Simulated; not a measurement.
**Ta_Li (+1) in a 64-atom cell of LiTaF6 (R-3)**

How does the lattice of LiTaF6 (R-3) respond to Ta_Li at charge +1, and which states lie at the filling edge? The model is a cell of 64 host atoms with 1 Li taken out and 1 Ta put in.

Main program and level: unnamed code; plane-wave PAW DFT, PBEsol; relaxation and single points of a defect supercell at fixed charge in a uniform background.

### Step 1. The structure

The cell holds 64 atoms: 7 Li, 9 Ta and 48 F. Cell: a = 11.134 Å, b = 11.134 Å, c = 11.134 Å, α = 60.0°, β = 60.0°, γ = 60.0°. It derives from LiTaF6 (space group R-3). Nearest the centre at fractional (0.250, 0.750, 0.750): Ta25 at 0.00 Å, F29 at 2.03 Å, F30 at 2.03 Å, F27 at 2.03 Å, F31 at 2.03 Å, F32 at 2.03 Å, F28 at 2.03 Å, Ta2 at 3.94 Å. The cell carries charge +1.

Structure file:

```xyz
64
Lattice="5.5634 3.2120 9.0934 -5.5634 3.2120 9.0934 0.0000 -6.4240 9.0934" Properties=species:S:1:pos:R:3 pbc="T T T"
Li    0.0000    0.0000    6.8200
Ta    0.0000    0.0000    0.0000
F     1.4170   -0.8578    7.9924
F    -1.4514   -0.7983    7.9924
F     0.0343    1.6561    7.9924
F    -1.4170    0.8578    5.6477
F     1.4514    0.7983    5.6477
F    -0.0343   -1.6561    5.6477
Li    0.0000   -3.2120   11.3667
Ta    0.0000   -3.2120    4.5467
F     1.4170   -4.0698   12.5391
F    -1.4514   -4.0103   12.5391
F     0.0343   -1.5559   12.5391
F    -1.4170   -2.3542   10.1944
F     1.4514   -2.4137   10.1944
F    -0.0343   -4.8681   10.1944
Li   -2.7817    1.6060   11.3667
Ta   -2.7817    1.6060    4.5467
F    -1.3646    0.7482   12.5391
F    -4.2331    0.8077   12.5391
F    -2.7474    3.2621   12.5391
F    -4.1987    2.4638   10.1944
F    -1.3303    2.4043   10.1944
F    -2.8160   -0.0501   10.1944
Ta   -2.7817   -1.6060   15.9134
Ta   -2.7817   -1.6060    9.0934
F    -1.3646   -2.4638   17.0858
F    -4.2331   -2.4043   17.0858
F    -2.7474    0.0501   17.0858
F    -4.1987   -0.7482   14.7411
F    -1.3303   -0.8077   14.7411
F    -2.8160   -3.2621   14.7411
Li    2.7817    1.6060   11.3667
Ta    2.7817    1.6060    4.5467
F     4.1987    0.7482   12.5391
F     1.3303    0.8077   12.5391
F     2.8160    3.2621   12.5391
F     1.3646    2.4638   10.1944
F     4.2331    2.4043   10.1944
F     2.7474   -0.0501   10.1944
Li    2.7817   -1.6060   15.9134
Ta    2.7817   -1.6060    9.0934
F     4.1987   -2.4638   17.0858
F     1.3303   -2.4043   17.0858
F     2.8160    0.0501   17.0858
F     1.3646   -0.7482   14.7411
F     4.2331   -0.8077   14.7411
F     2.7474   -3.2621   14.7411
Li    0.0000    3.2120   15.9134
Ta    0.0000    3.2120    9.0934
F     1.4170    2.3542   17.0858
F    -1.4514    2.4137   17.0858
F     0.0343    4.8681   17.0858
F    -1.4170    4.0698   14.7411
F     1.4514    4.0103   14.7411
F    -0.0343    1.5559   14.7411
Li    0.0000    0.0000   20.4601
Ta    0.0000    0.0000   13.6401
F     1.4170   -0.8578   21.6325
F    -1.4514   -0.7983   21.6325
F     0.0343    1.6561   21.6325
F    -1.4170    0.8578   19.2878
F     1.4514    0.7983   19.2878
F    -0.0343   -1.6561   19.2878
```

Screening for the image-charge correction: ε∞ = 2.05, ε0 = 6.02, from a response run on this crystal (DFPT, PBEsol) at that run's own cell.

The cell's shortest repeat is 11.1 Å.

The run is spin-polarised, with the moment locked to 1 μB.

### Step 2. Relaxation, PBEsol

Each atom starts 0.05 Å or so off its site in a random direction: a symmetric start keeps its symmetry, and would miss off-centre moves and Jahn–Teller distortions. Forces are taken at one point at (¼, ¼, ¼). The cell holds 1 electron fewer than the neutral one, with a uniform background that keeps it neutral on the whole. The electron count is odd, so at least one spin is unpaired; this run locks the moment at 1 μB.

File qp1_M1.relax/input.yaml:

```yaml
crystal:
  lattice:
    - [2.78168827, 1.60600849, 4.54669974]
    - [-2.78168827, 1.60600849, 4.54669974]
    - [0.0, -3.21201693, 4.54669976]
  atoms:
    - { symbol: Li, position: [0.5, 0.5, 0.5] }
    - { symbol: Ta, position: [0.0, 0.0, 0.0] }
    - { symbol: F, position: [0.75164152, 0.24222291, 0.76398235] }
    - { symbol: F, position: [0.24222291, 0.76398235, 0.75164152] }
    - { symbol: F, position: [0.76398235, 0.75164152, 0.24222291] }
    - { symbol: F, position: [0.24835848, 0.75777709, 0.23601765] }
    - { symbol: F, position: [0.75777709, 0.23601765, 0.24835848] }
    - { symbol: F, position: [0.23601765, 0.24835848, 0.75777709] }
  supercell: [2, 2, 2]
  defects: [{ substitution: { at: 24, symbol: Ta } }]
total_charge: 1
basis:
  ecutwfc: 420
  xc_grid: 2
hamiltonian:
  xc: pbesol
kpoints:
  mp_grid: { grid: [1, 1, 1], shift: [0.25, 0.25, 0.25] }
magnetization:
  spin_polarized: true
  initial_magnetization: 1
  spin_locking: { lock_magnetization: hard }
scf:
  occupations: { method: fixed }
  max_iter: 60
output:
  forces: true
  charged_corrections: { epsilon: 2.05, static_epsilon: 6.02 }
relax:
  f_tol: 0.02
  max_steps: 80
  random_displacement: { amplitude: 0.05, seed: 2260 }
checkpoint:
  write: "../qp1_M1.relax.run"
  compress: false
  write_wavefunctions: true
  write_every: 100000
```

On the command line:

```console
dft run input.yaml --threads 4 --pin off --max-ram 7536MiB --backend cpu --events-out ev --progress --plain --runs-dir out
```

Numbers of over 12 decimals in the logs are rounded to 6 here.

The log of the run:

```text
[... repeated set-up lines and file paths are left out, and long positions are rounded to six places ...]
Engine: dft, aarch64-unknown-linux-gnu
Pseudopotentials: kind: paw
Pseudopotential: Li, paw, valence charge 3, recommended cutoff 420 eV (normal), Li.paw
Pseudopotential: Ta, paw, valence charge 13, recommended cutoff 420 eV (normal), Ta.paw
Pseudopotential: F, paw, valence charge 7, recommended cutoff 420 eV (normal), F.paw
Functional definition: PBEsol
  exchange = pbesol_x
  correlation = pbesol_c
Crystal: 64 atoms, lattice volume = 974.976 Å³
Basis set: ecut = 420 eV, 19063 PW (Γ), exchange–correlation on 150×150×150 points (8 copies of the dense FFT grid, shifted against one another)
Bands: 301, of which v1, the nominal top of the filled ones, is band 237 counted from 1 (236 counted from 0)
Symmetry: 1 space group operations
k-points: 1
Non-local potential: Li, projectors of the file, l = 0: 3, l = 1: 2, l = 2: 1
Non-local potential: Ta, projectors of the file, l = 0: 3, l = 1: 2, l = 2: 2, l = 3: 1
Non-local potential: F, projectors of the file, l = 0: 2, l = 1: 2, l = 2: 1
PAW form: soft (Blöchl's): semilocal exchange-correlation on the pseudo side does not see the compensation charge
PAW frozen core: Ta, regenerated for the run's functional, and the local potential with it (the file was generated under x = pbe(κ = 0.804, μ = 0.219515), c = pbe(β = 0.066725))
PAW frozen core: F, regenerated for the run's functional, and the local potential with it (the file was generated under x = pbe(κ = 0.804, μ = 0.219515), c = pbe(β = 0.066725))
PAW one-centre angular grid: Li, 110 points (default); XC on 64 Gauss nodes
PAW one-centre angular grid: Ta, 590 points (default); XC on 64 Gauss nodes
PAW one-centre angular grid: F, 110 points (default); XC on 64 Gauss nodes
Initial density: superposition of atomic densities (chi_scale 0.1, normalization cell, long waves kept (reshape's long-wave potential 0.59 eV rms))
Starting moments: Σ|m| = 1 μB on 64 of 64 sites
Initial wavefunctions: pseudopotential atomic-orbital guess
Functional: x = pbesol(κ = 0.804, μ = 0.123457), c = pbesol(β = 0.046)
SCF iter   1: F=—  HF=-128192.336067 eV  |F-HF|=—  |Δ(HF+E_count)|=         —  Δρ=4.16e-2 (↑4.16e-2 ↓3.82e-2)  dr2=9.25e1  dr2_m=3.18e-1  M=1.000 μB ∫|m|=1.081 μB  β_m=0.30  ethr=3.10e-3  ⟨swp⟩=5.0  Hψ=1822  notcnv=0  defer=116
preconditioner: auto → Resta (q_TF=auto, 2.418 Å⁻¹)  ε∞=3.7  [insulator: Δε(μ)=0.010 eV  Ē_g=14.185 eV  n_scr=258 (ndim 8)  ℏωp=23.4 eV  f_vac=0.202  ε∞_Penn≈3.7]
spin=Collinear: Resta preconditioning applied to the charge; magnetization (m = ρ↑ − ρ↓) channel mixes plain (no charge-response kernel on spin).
SCF iter   2: F=—  HF=-128175.721162 eV  |F-HF|=—  |Δ(HF+E_count)|=    1.66e1  Δρ=2.09e-2 (↑2.09e-2 ↓1.95e-2)  dr2=1.93e1  dr2_m=1.35e-1  M=1.000 μB ∫|m|=1.066 μB  β_m=0.38  ethr=3.10e-3  ⟨swp⟩=3.0  Hψ=1120  notcnv=0  defer=119
SCF iter   3: F=—  HF=-128171.932308 eV  |F-HF|=—  |Δ(HF+E_count)|=    3.79e0  Δρ=1.14e-2 (↑1.14e-2 ↓1.13e-2)  dr2=6.16e0  dr2_m=1.87e-2  M=1.000 μB ∫|m|=1.141 μB  β_m=0.42  ethr=3.10e-3  ⟨swp⟩=3.0  Hψ=1040  notcnv=0  defer=120
SCF iter   4: F=—  HF=-128170.845018 eV  |F-HF|=—  |Δ(HF+E_count)|=    1.09e0  Δρ=8.20e-3 (↑8.20e-3 ↓7.46e-3)  dr2=2.45e0  dr2_m=1.64e-2  M=1.000 μB ∫|m|=1.156 μB  β_m=0.52  ethr=1.30e-3  ⟨swp⟩=2.0  Hψ=644  notcnv=0  defer=123
SCF iter   5: F=—  HF=-128170.877714 eV  |F-HF|=—  |Δ(HF+E_count)|=   3.27e-2  Δρ=8.19e-3 (↑8.19e-3 ↓7.28e-3)  dr2=2.99e0  dr2_m=1.13e-2  M=1.000 μB ∫|m|=1.188 μB  β_m=0.43  ethr=5.18e-4  ⟨swp⟩=4.0  Hψ=958  notcnv=0  defer=125
SCF iter   6: F=—  HF=-128170.634481 eV  |F-HF|=—  |Δ(HF+E_count)|=   2.43e-1  Δρ=6.92e-3 (↑6.92e-3 ↓5.70e-3)  dr2=9.88e-1  dr2_m=2.21e-2  M=1.000 μB ∫|m|=1.320 μB  β_m=0.49  ethr=5.18e-4  ⟨swp⟩=2.0  Hψ=648  notcnv=0  defer=121
SCF iter   7: F=—  HF=-128170.686293 eV  |F-HF|=—  |Δ(HF+E_count)|=   5.18e-2  Δρ=5.28e-3 (↑5.28e-3 ↓3.83e-3)  dr2=3.87e-1  dr2_m=7.35e-2  M=1.000 μB ∫|m|=1.718 μB  β_m=0.52  ethr=2.09e-4  ⟨swp⟩=3.0  Hψ=955  notcnv=0  defer=122
SCF iter   8: F=—  HF=-128170.799484 eV  |F-HF|=—  |Δ(HF+E_count)|=   1.13e-1  Δρ=3.13e-3 (↑3.13e-3 ↓2.50e-3)  dr2=6.31e-2  dr2_m=6.49e-2  M=1.000 μB ∫|m|=1.942 μB  β_m=0.76  ethr=8.18e-5  ⟨swp⟩=3.5  Hψ=923  notcnv=0  defer=125
SCF iter   9: F=—  HF=-128170.925480 eV  |F-HF|=—  |Δ(HF+E_count)|=   1.26e-1  Δρ=1.05e-3 (↑9.00e-4 ↓1.05e-3)  dr2=4.90e-2  dr2_m=8.95e-4  M=1.000 μB ∫|m|=1.993 μB  β_m=0.71  ethr=1.33e-5  ⟨swp⟩=5.0  Hψ=1103  notcnv=0  defer=125
SCF iter  10: F=—  HF=-128170.923361 eV  |F-HF|=—  |Δ(HF+E_count)|=   2.12e-3  Δρ=9.26e-4 (↑9.26e-4 ↓7.36e-4)  dr2=6.22e-3  dr2_m=4.70e-3  M=1.000 μB ∫|m|=1.997 μB  β_m=0.69  ethr=1.04e-5  ⟨swp⟩=3.0  Hψ=1030  notcnv=0  defer=125
SCF iter  11: F=—  HF=-128170.929503 eV  |F-HF|=—  |Δ(HF+E_count)|=   6.14e-3  Δρ=5.90e-4 (↑5.90e-4 ↓3.71e-4)  dr2=2.20e-3  dr2_m=1.43e-3  M=1.000 μB ∫|m|=1.989 μB  β_m=0.85  ethr=1.31e-6  ⟨swp⟩=3.0  Hψ=957  notcnv=0  defer=125
SCF iter  12: F=—  HF=-128170.932272 eV  |F-HF|=—  |Δ(HF+E_count)|=   2.77e-3  Δρ=2.88e-4 (↑2.88e-4 ↓1.88e-4)  dr2=1.19e-3  dr2_m=1.46e-4  M=1.000 μB ∫|m|=1.979 μB  β_m=0.88  ethr=4.66e-7  ⟨swp⟩=3.5  Hψ=957  notcnv=0  defer=125
SCF iter  13: F=—  HF=-128170.932750 eV  |F-HF|=—  |Δ(HF+E_count)|=   4.78e-4  Δρ=2.51e-4 (↑2.51e-4 ↓1.61e-4)  dr2=6.47e-4  dr2_m=1.61e-4  M=1.000 μB ∫|m|=1.974 μB  β_m=0.94  ethr=2.51e-7  ⟨swp⟩=2.0  Hψ=1063  notcnv=0  defer=125
SCF iter  14: F=—  HF=-128170.933042 eV  |F-HF|=—  |Δ(HF+E_count)|=   2.92e-4  Δρ=2.13e-4 (↑2.13e-4 ↓1.30e-4)  dr2=3.63e-4  dr2_m=1.56e-4  M=1.000 μB ∫|m|=1.968 μB  β_m=0.78  ethr=1.37e-7  ⟨swp⟩=3.0  Hψ=952  notcnv=0  defer=125
SCF iter  15: F=—  HF=-128170.933853 eV  |F-HF|=—  |Δ(HF+E_count)|=   8.11e-4  Δρ=1.65e-4 (↑1.65e-4 ↓1.26e-4)  dr2=2.13e-4  dr2_m=1.39e-4  M=1.000 μB ∫|m|=1.957 μB  β_m=0.45  ethr=7.68e-8  ⟨swp⟩=3.5  Hψ=1350  notcnv=0  defer=125
SCF iter  16: F=—  HF=-128170.934472 eV  |F-HF|=—  |Δ(HF+E_count)|=   6.19e-4  Δρ=1.50e-4 (↑1.50e-4 ↓1.08e-4)  dr2=6.09e-5  dr2_m=1.35e-4  M=1.000 μB ∫|m|=1.947 μB  β_m=0.94  ethr=4.49e-8  ⟨swp⟩=4.0  Hψ=1301  notcnv=0  defer=125
SCF iter  17: F=—  HF=-128170.935734 eV  |F-HF|=—  |Δ(HF+E_count)|=   1.26e-3  Δρ=1.41e-4 (↑1.41e-4 ↓1.17e-4)  dr2=3.55e-5  dr2_m=1.38e-4  M=1.000 μB ∫|m|=1.929 μB  β_m=0.96  ethr=1.29e-8  ⟨swp⟩=4.5  Hψ=1568  notcnv=0  defer=125
SCF iter  18: F=—  HF=-128170.936877 eV  |F-HF|=—  |Δ(HF+E_count)|=   1.14e-3  Δρ=1.37e-4 (↑1.37e-4 ↓1.17e-4)  dr2=3.42e-5  dr2_m=1.35e-4  M=1.000 μB ∫|m|=1.910 μB  β_m=0.99  ethr=7.50e-9  ⟨swp⟩=4.0  Hψ=1537  notcnv=0  defer=125
[...]
SCF iter   6: F=-128172.841259 eV  HF=-128172.841259 eV  |F-HF|=7.54e-9  |Δ(HF+E_count)|=   6.60e-7  Δρ=2.41e-6 (↑2.41e-6 ↓2.18e-6)  dr2=4.55e-8  dr2_m=4.17e-8  M=1.000 μB ∫|m|=1.848 μB  β_m=0.96  ethr=6.33e-12  ⟨swp⟩=1.0  Hψ=2299  notcnv=0
SCF iter   7: F=—  HF=-128172.841260 eV  |F-HF|=—  |Δ(HF+E_count)|=   8.57e-7  Δρ=2.14e-6 (↑2.14e-6 ↓2.05e-6)  dr2=1.19e-7  dr2_m=6.78e-9  M=1.000 μB ∫|m|=1.849 μB  β_m=0.74  ethr=6.33e-12  ⟨swp⟩=4.5  Hψ=1712  notcnv=0  defer=125
iter 8 did not close the SCF: its close was put off for a magnetic moment that had not settled (scf_convergence_deferred on its scf_iter line)
SCF iter   8: F=-128172.841260 eV  HF=-128172.841260 eV  |F-HF|=2.82e-9  |Δ(HF+E_count)|=   5.68e-8  Δρ=6.42e-7 (↑6.18e-7 ↓6.42e-7)  dr2=4.68e-9  dr2_m=2.83e-9  M=1.000 μB ∫|m|=1.849 μB  β_m=0.87  ethr=6.33e-12  ⟨swp⟩=1.0  Hψ=2027  notcnv=0
iter 9 did not close the SCF: its close was put off for a magnetic moment that had not settled (scf_convergence_deferred on its scf_iter line)
SCF iter   9: F=-128172.841260 eV  HF=-128172.841260 eV  |F-HF|=5.68e-10  |Δ(HF+E_count)|=   1.30e-8  Δρ=7.08e-7 (↑7.08e-7 ↓4.83e-7)  dr2=3.10e-9  dr2_m=2.54e-9  M=1.000 μB ∫|m|=1.849 μB  β_m=0.93  ethr=1.00e-12  ⟨swp⟩=1.0  Hψ=2026  notcnv=0
iter 10 did not close the SCF: its close was put off for a magnetic moment that had not settled (scf_convergence_deferred on its scf_iter line)
SCF iter  10: F=-128172.841260 eV  HF=-128172.841260 eV  |F-HF|=1.02e-9  |Δ(HF+E_count)|=   5.82e-9  Δρ=5.94e-7 (↑5.85e-7 ↓5.94e-7)  dr2=4.14e-9  dr2_m=2.36e-9  M=1.000 μB ∫|m|=1.849 μB  β_m=0.97  ethr=1.00e-12  ⟨swp⟩=1.0  Hψ=1553  notcnv=0
iter 11 did not close the SCF: its close was put off for a magnetic moment that had not settled (scf_convergence_deferred on its scf_iter line)
SCF iter  11: F=-128172.841260 eV  HF=-128172.841260 eV  |F-HF|=2.55e-9  |Δ(HF+E_count)|=   8.51e-9  Δρ=6.45e-7 (↑4.35e-7 ↓6.45e-7)  dr2=5.47e-9  dr2_m=2.08e-9  M=1.000 μB ∫|m|=1.849 μB  β_m=0.98  ethr=1.00e-12  ⟨swp⟩=1.0  Hψ=1698  notcnv=0
iter 12 did not close the SCF: its close was put off for a magnetic moment that had not settled (scf_convergence_deferred on its scf_iter line)
SCF iter  12: F=-128172.841260 eV  HF=-128172.841260 eV  |F-HF|=2.15e-9  |Δ(HF+E_count)|=   1.06e-8  Δρ=6.31e-7 (↑6.31e-7 ↓3.16e-7)  dr2=4.76e-9  dr2_m=1.67e-9  M=1.000 μB ∫|m|=1.850 μB  β_m=0.99  ethr=1.00e-12  ⟨swp⟩=1.0  Hψ=1842  notcnv=0
iter 13 did not close the SCF: its close was put off for a magnetic moment that had not settled (scf_convergence_deferred on its scf_iter line)
SCF iter  13: F=-128172.841260 eV  HF=-128172.841260 eV  |F-HF|=2.71e-8  |Δ(HF+E_count)|=   1.63e-8  Δρ=7.92e-7 (↑7.92e-7 ↓5.35e-7)  dr2=3.09e-8  dr2_m=1.92e-9  M=1.000 μB ∫|m|=1.850 μB  β_m=0.78  ethr=1.00e-12  ⟨swp⟩=1.0  Hψ=1993  notcnv=0  recentre
SCF iter  14: F=-128172.841260 eV  HF=-128172.841260 eV  |F-HF|=2.43e-9  |Δ(HF+E_count)|=   1.70e-8  Δρ=4.05e-7 (↑3.79e-7 ↓4.05e-7)  dr2=3.92e-9  dr2_m=4.60e-10  M=1.000 μB ∫|m|=1.850 μB  ethr=1.00e-12  ⟨swp⟩=1.0  Hψ=2027  notcnv=0
SCF 5 converged in 14 iterations: F = -128172.841260 eV  dr2 = 3.92e-9
relax step   5: F+E_penalty+E_count = -128172.84125973 eV  Δ(F+E_penalty+E_count) = -2.943e-6 eV  max|allowed force component| = 1.820e-2 eV/Å  Δτ_max = 0.0000 Å  (14 SCF iters, accepted)
NSCF: frozen V_eff on 1 k-points
the band table was solved once a step of the walk had ended and its energy, with any forces and stress, was formed, with the checks that follow a solve (2509 applications of the Hamiltonian). They found nothing against the state; [...]
SCF converged after 14 iterations
Stability checked in part: among states of this total moment the steps that led to this state did not find it unstable. No probe was made; neither looks for a lower state of another moment (fixed_total_moment; see scf.lower_state_search)
Magnetization: 1.0000 μB (237.0000 up, 236.0000 down)
Absolute magnetization: 1.8874 μB (∫|ρ↑−ρ↓|, with the PAW one-centre terms)
Spin contamination: 1.0020 ħ² per cell (⟨S²⟩ above its minimum at these occupations)
Per-site moments (μB) at R_I (Å): [(1.6002990942443445e-5, 0.834534), (0.011611, 0.774677), (0.00134273, 0.785711), [... 61 left out ...]
Free energy (F): -128172.841260 eV
Harris-Foulkes:  -128172.841260 eV  (|F-HF|=2.43e-9)
Internal energy: -128172.841260 eV  (E = F + TS)
E sigma→0 (E₀):  -128172.841260 eV
Fermi energy:    5.097555 (↑ 4.923794, ↓ 5.097555) eV
--- Per-component energies (eV) ---
  E_band       = -6137.394071
  E_kinetic    = 13275.175716
  E_local      = -48504.629411  (includes V_loc(G=0)·N_el)
  E_nonlocal   = 3460.711287
  E_hartree    = 18325.270001
  E_xc         = -5760.191841
  E_vxc        = -6741.916719  (∫ρ·V_xc dr)
  E_paw        = -83886.635484  (= ΣΔE_a)
  E_vpaw       = -4277.373767  (= ΣTr[D̂ρ^β])
  E_aug_tail   = 0.099495  (compensation charges beyond the density's cutoff)
  E_ewald      = -25086.601088
  E_core_change = 3.960065  (= ΣΔE_core)
  E_smearing   = -0.000000  (= −TS)
  E_closure    = 0.000000  (closes the sum)
  E_deformation_potential = 10.171502  (in the stress; not in F)
  Σ components = -128172.841260   (vs F -128172.841260, Δ=0.00e0)
--- Forces (eV/Å), atoms counted from 1 ---
  atom   1  Li     0.00596749     0.00332966     0.00273216
  atom   2  Ta    -0.00710234     0.00523421     0.01007620
  [... 22 atoms left out ...]
  atom  25  Ta    -0.00138321     0.00236720     0.00134115
  [... 1 atom left out ...]
  atom  27  F      0.00611905    -0.00699593    -0.00166074
  atom  28  F      0.00893541     0.01589001    -0.00803831
  atom  29  F     -0.00619475    -0.01689475    -0.01386776
  atom  30  F     -0.00077891     0.01405218     0.00441770
  atom  31  F     -0.00285422    -0.01820275     0.01373508
  atom  32  F      0.00997800     0.00867250     0.01181870
  [... 9 atoms left out ...]
  atom  42  Ta     0.00776903     0.00191428    -0.00552812
  [... 7 atoms left out ...]
  atom  50  Ta    -0.00713750     0.00067192    -0.00192378
  [... 14 atoms left out ...]
  max |Σ_I F_I| component: 1.65e-6 eV/Å
--- Charged-cell corrections in eV (Makov–Payne, q = +1.000 e, ε = 6.020) ---
  F (periodic)     = -128172.841260  (uncorrected; the corrections below are reported, never added to it)
  E_corr1          = +0.348364  (monopole, q²α_M/2εL)
  F Makov-Payne    = -128172.492895  (F + E_corr1; no measured alignment; for a localised charge, not one spread in a band: unchecked)
  no potential alignment in this run, which stands beside a crystal: run the host's input off dft write-host-input, and read the two finished runs by dft place-levels (neither reads a slab, a wire or a sheet, whose cell leaves a vacuum)
--- Band table (eV) ---
  k-point 0 ↑: bands = ["-66.5573", "-66.5563", "-66.5325", "-66.5310", [... 293 left out ...] "11.8711", "11.8824", "12.7645", "12.7728"]
  k-point 0 ↓: bands = ["-66.5199", "-66.5196", "-66.5180", "-66.5173", [... 293 left out ...] "11.8928", "11.9087", "12.7582", "12.8370"]
--- Relaxed structure (5 steps of the walk, 5 accepted, 0 SCFs on fresh bases) ---
  F+E_penalty+E_count = -128172.84125973 eV   max|allowed force component| = 1.820e-2 eV/Å
  atoms:
    - { symbol: Li, position: [0.249598, 0.249502, 0.250217] }
    - { symbol: Ta, position: [-0.007177, 0.004921, 0.007073] }
    [... 22 atoms left out ...]
    - { symbol: Ta, position: [0.249661, 0.748604, 0.749748] }
    [... 1 atom left out ...]
    - { symbol: F, position: [0.377536, 0.620252, 0.880202] }
    - { symbol: F, position: [0.118706, 0.880378, 0.876187] }
    - { symbol: F, position: [0.384754, 0.871612, 0.620004] }
    - { symbol: F, position: [0.122793, 0.876999, 0.618212] }
    - { symbol: F, position: [0.381816, 0.617557, 0.622568] }
    - { symbol: F, position: [0.113792, 0.626357, 0.880792] }
    [... 9 atoms left out ...]
    - { symbol: Ta, position: [0.506147, 0.005510, 0.493797] }
    [... 7 atoms left out ...]
    - { symbol: Ta, position: [0.508638, 0.491841, 0.004445] }
    [... 14 atoms left out ...]
```

It took 6.8 min on 4 threads of Arm Neoverse V2, shared host; peak memory 3.2 GiB.

The steps of the relaxation:

| step | energy less that of the first step (eV) | largest force component (eV/Å) |
| --- | --- | --- |
| 1 | 0.0000 | 4.8923 |
| 2 | -1.6349 | 1.6671 |
| 3 | -1.8154 | 0.7624 |
| 4 | -1.8988 | 0.0186 |
| 5 | -1.8988 | 0.0182 |

The atoms that moved most (Å, from the sites as typed, ahead of the random displacement, the mean shift of all atoms taken out):

```
atom      dx      dy      dz  length
Ta18  -0.011  -0.103  -0.058   0.118
Ta10  -0.078   0.040  -0.072   0.113
Ta58   0.078   0.057  -0.058   0.113
Ta50   0.087  -0.027   0.052   0.105
 Ta2  -0.074  -0.053   0.051   0.104
Ta42  -0.003   0.077   0.057   0.096
 F37   0.023  -0.076  -0.046   0.092
 F36   0.037   0.056  -0.059   0.089
```

The largest force component ends at 0.0182 eV/Å, within the tolerance of 0.02 eV/Å. The energy fell by 1.90 eV, counted from the randomly displaced start.

Neighbours of Ta25 at the end:

```
atom  distance (Å)
 F29         2.032
 F28         2.032
 F31         2.033
 F32         2.033
 F27         2.033
 F30         2.034
Ta42         4.041
 Ta2         4.042
Ta18         4.043
Ta50         4.043
Ta58         4.043
Ta10         4.043
```

(Part 1 of 2 ends here.)

[Logs are printed without paths, hosts, clocks, repeated set-up lines and the standing remarks that a program may print on its own settings, such as how far it seeks lower states.]

[Hosts, paths, dates, database ids (printed as entryN), source tags and the programs' standing remarks are cut or masked in the printed files.]

[A defect's name tells the site on which it was built; relaxed atoms can leave that site.]

[For some hosts the program warned that the k-mesh of the response run may be too coarse for force constants and the static dielectric constant; such warnings are not shown here.]
